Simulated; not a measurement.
# What Li2HN (R3m) distorts into, part 4 of 4

Aim: this structure of Li2HN (R3m) is to be tested for unstable modes, and one is followed downhill.

DFT LDA, scalar-relativistic, plane waves, PAW; PAW set soft_1.

So far. Step 5 (Energy along the mode, all amplitudes (two of the runs …): The lowest of the steps tried is at 0.22 Å, 1.49 meV/atom below the parent; the bottom of the well need not coincide with a step. Step 7 (The new phase in its own primitive cell): The largest force component left is 0.51 meV/Å and the pressure is -0.001 GPa, within the tolerances set. The cell now holds 7.31 Å³/atom.

## Step 8: Modes of the new phase, k-mesh 8×8×10 (continued)

Optical modes at the zone centre, without and with the macroscopic field of the longitudinal modes; each column is sorted by frequency, so a row need not hold one and the same mode. Modes with and without the field, by row:

```
rank among optical modes  no field (cm⁻¹)  q along (1, 0, 0) (cm⁻¹)  q along (0, 1, 0) (cm⁻¹)  q along (0, 0, 1) (cm⁻¹)
                       1              140                       165                       140                       146
                       2            174.2                     174.2                     175.8                     174.2
                       3            185.3                     190.4                     185.3                     186.6
                       4            213.1                     216.5                     213.1                     216.5
                       5            216.5                     218.5                     227.8                     217.6
                       6            235.9                     235.9                     236.3                     235.9
                       7            311.7                     311.7                     314.9                     311.7
                       8            314.9                     322.3                     327.9                     324.1
                       9            353.1                     353.1                     353.1                       357
                      10              357                       357                     357.5                     363.9
                      11            364.2                     365.9                     364.2                     373.4
                      12            373.4                     373.4                     383.7                     377.1
                      13            383.7                     391.2                     388.7                     391.2
                      14            391.2                     403.3                       406                     395.6
                      15              406                     411.7                     410.3                     406.1
                      16            424.4                     424.7                     424.4                     424.7
                      17            424.7                       488                     482.1                       488
                      18              488                     490.1                     490.1                     489.9
                      19            490.1                     527.9                     523.6                     527.9
                      20            527.9                     545.6                     542.2                     545.6
                      21            545.6                     564.4                     566.8                     552.7
                      22            566.8                     588.8                     622.7                     613.6
                      23              639                     640.5                       639                       639
                      24            640.5                     642.6                     646.6                     640.5
                      25            822.2                     824.1                     822.2                       824
                      26            939.2                     939.7                     939.2                     940.1
                      27            982.6                     982.6                       990                     982.6
                      28             1013                      1013                      1013                      1013
                      29             1052                      1052                      1055                      1052
                      30             1057                      1057                      1057                      1063
                      31             3176                      3176                      3176                      3176
                      32             3176                      3176                      3176                      3176
                      33             3236                      3236                      3236                      3236
```

Born charge (rows field, columns displacement) (e), principal values of the symmetric part by kind of site:

```
atom  atoms with these values    low  middle   high   mean
 Li1                        2   0.79    0.84   0.88   0.84
 Li2                        2   0.84    0.88   0.90   0.87
 Li3                        2   0.82    0.86   0.87   0.85
  H7                        1  -0.17    0.29   0.35   0.16
  H8                        2  -0.18    0.32   0.35   0.16
 N10                        2  -2.05   -2.00  -1.53  -1.86
 N12                        1  -2.13   -1.94  -1.58  -1.88
```

In full for H8:

```
-0.18  0.02  0.01
 0.03  0.34  0.02
 0.01  0.01  0.32
```

High-frequency dielectric tensor:

```
 3.61  0.00 -0.09
 0.00  4.02  0.00
-0.09  0.00  3.89
```

Static dielectric tensor (ions relaxed, fixed cell):

```
12.97  0.00 -2.81
 0.00 12.78  0.00
-2.81  0.00 11.61
```

Transverse modes. Infrared lines, with heights relative to the strongest, the 30 strongest of 31:

```
position (cm⁻¹)  lines merged  relative intensity
            140             1                  22
            174             1                 2.0
            185             1                 3.4
            213             1                 7.7
            216             1                  16
            236             1                 0.3
            312             1                  41
            315             1                  41
            353             1                  59
            357             1                 2.5
            364             1                 8.6
            373             1                  79
            384             1                  74
            391             1                  11
            406             1                 4.2
            424             1                 100
            425             1                  39
            488             1                 7.0
            528             1                 3.0
            546             1                 2.6
            567             1                 4.4
            639             1                 0.8
            640             1                 0.6
            822             1                 3.0
            939             1                 1.3
            983             1                 8.8
           1052             1                 3.7
           1057             1                 8.1
           3176             2                 1.0
           3236             1                 1.1
```

Before it was imposed, the acoustic sum rule was missed by 3.8e-5 eV/Å² and the charge sum rule by 0.0034 e. Small misses are needed for a sound result but don't prove that mesh and cutoff are converged. The lowest optical mode is real, 140 cm⁻¹.

## Step 9: Summary of results

```yaml
unstable_mode_of_the_parent: q = (0, 0.333, 0.333), 474i cm⁻¹
depth_at_the_lowest_point_sampled: 1.49 meV/atom
largest_atomic_shift_at_that_point: 0.22 Å
space_group_reached_within_0p01_a: Cm
energy_gained_over_the_parent_first_relaxation_on_the_mesh_of_the_frozen_mode: 64.0 meV/atom
volume_per_atom_phase_reached: 7.31 Å³
gap_on_the_k_mesh_phase_reached: 2.35 eV
lowest_optical_zone_centre_mode_phase_reached: 140 cm⁻¹
highest_optical_mode_at_the_zone_centre_no_lo_to_term_phase_reached: 3236 cm⁻¹
```

**Reading.** Along this mode the structure falls into Cm, 64.0 meV/atom below the parent. At the parent's cell the well is 1.486 meV/atom deep on the steps tried, with its lowest point at a shift of 0.22 Å. Relaxing atoms and cell changes the gain by +62.48 meV/atom against the lowest step (energies at zero smearing). Most of the total comes from this relaxation. The new phase has no imaginary mode at the zone centre of its cell; other wavevectors were not checked. Of the 2 patterns followed to their end from this parent, this one reaches the lowest energy. Each path keeps the symmetry of its pattern, so a lower phase may lie along a pattern not tried. The program warns that the interpolation holds no quadrupole term, so branches close to Γ can be off in this crystal. The PAW files were made for PBE and serve the other functionals too.

Wall times in the study that this comes from, which may hold more runs than are used here (LDA, Li2HN, cutoff 420 eV), all on 4 threads of Intel Xeon Platinum 8375C at 2.90GHz (Ice Lake), shared host:

| run | atoms | k-mesh | q-mesh | runs | wall time |
| --- | --- | --- | --- | --- | --- |
| DFPT phonons | 4 | 9×9×9 | 3×3×3 | 1 | 85 s |
| SCF | 12 | 6×6×6 | – | 2 | 2.6 to 4.1 s each |
| cell relaxation | 12 | 6×6×6 | – | 1 | 99 s |
| cell relaxation | 12 | 8×8×10 | – | 1 | 38 s |
| DFPT phonons | 12 | 8×8×10 | – | 1 | 8 min |

[Logs are printed without paths, hosts, clocks, repeated set-up lines and the standing remarks that a program may print on its own settings, such as how far it seeks lower states.]

[Hosts, paths, dates, database ids (printed as entryN), source tags and the programs' standing remarks are cut or masked in the printed files.]
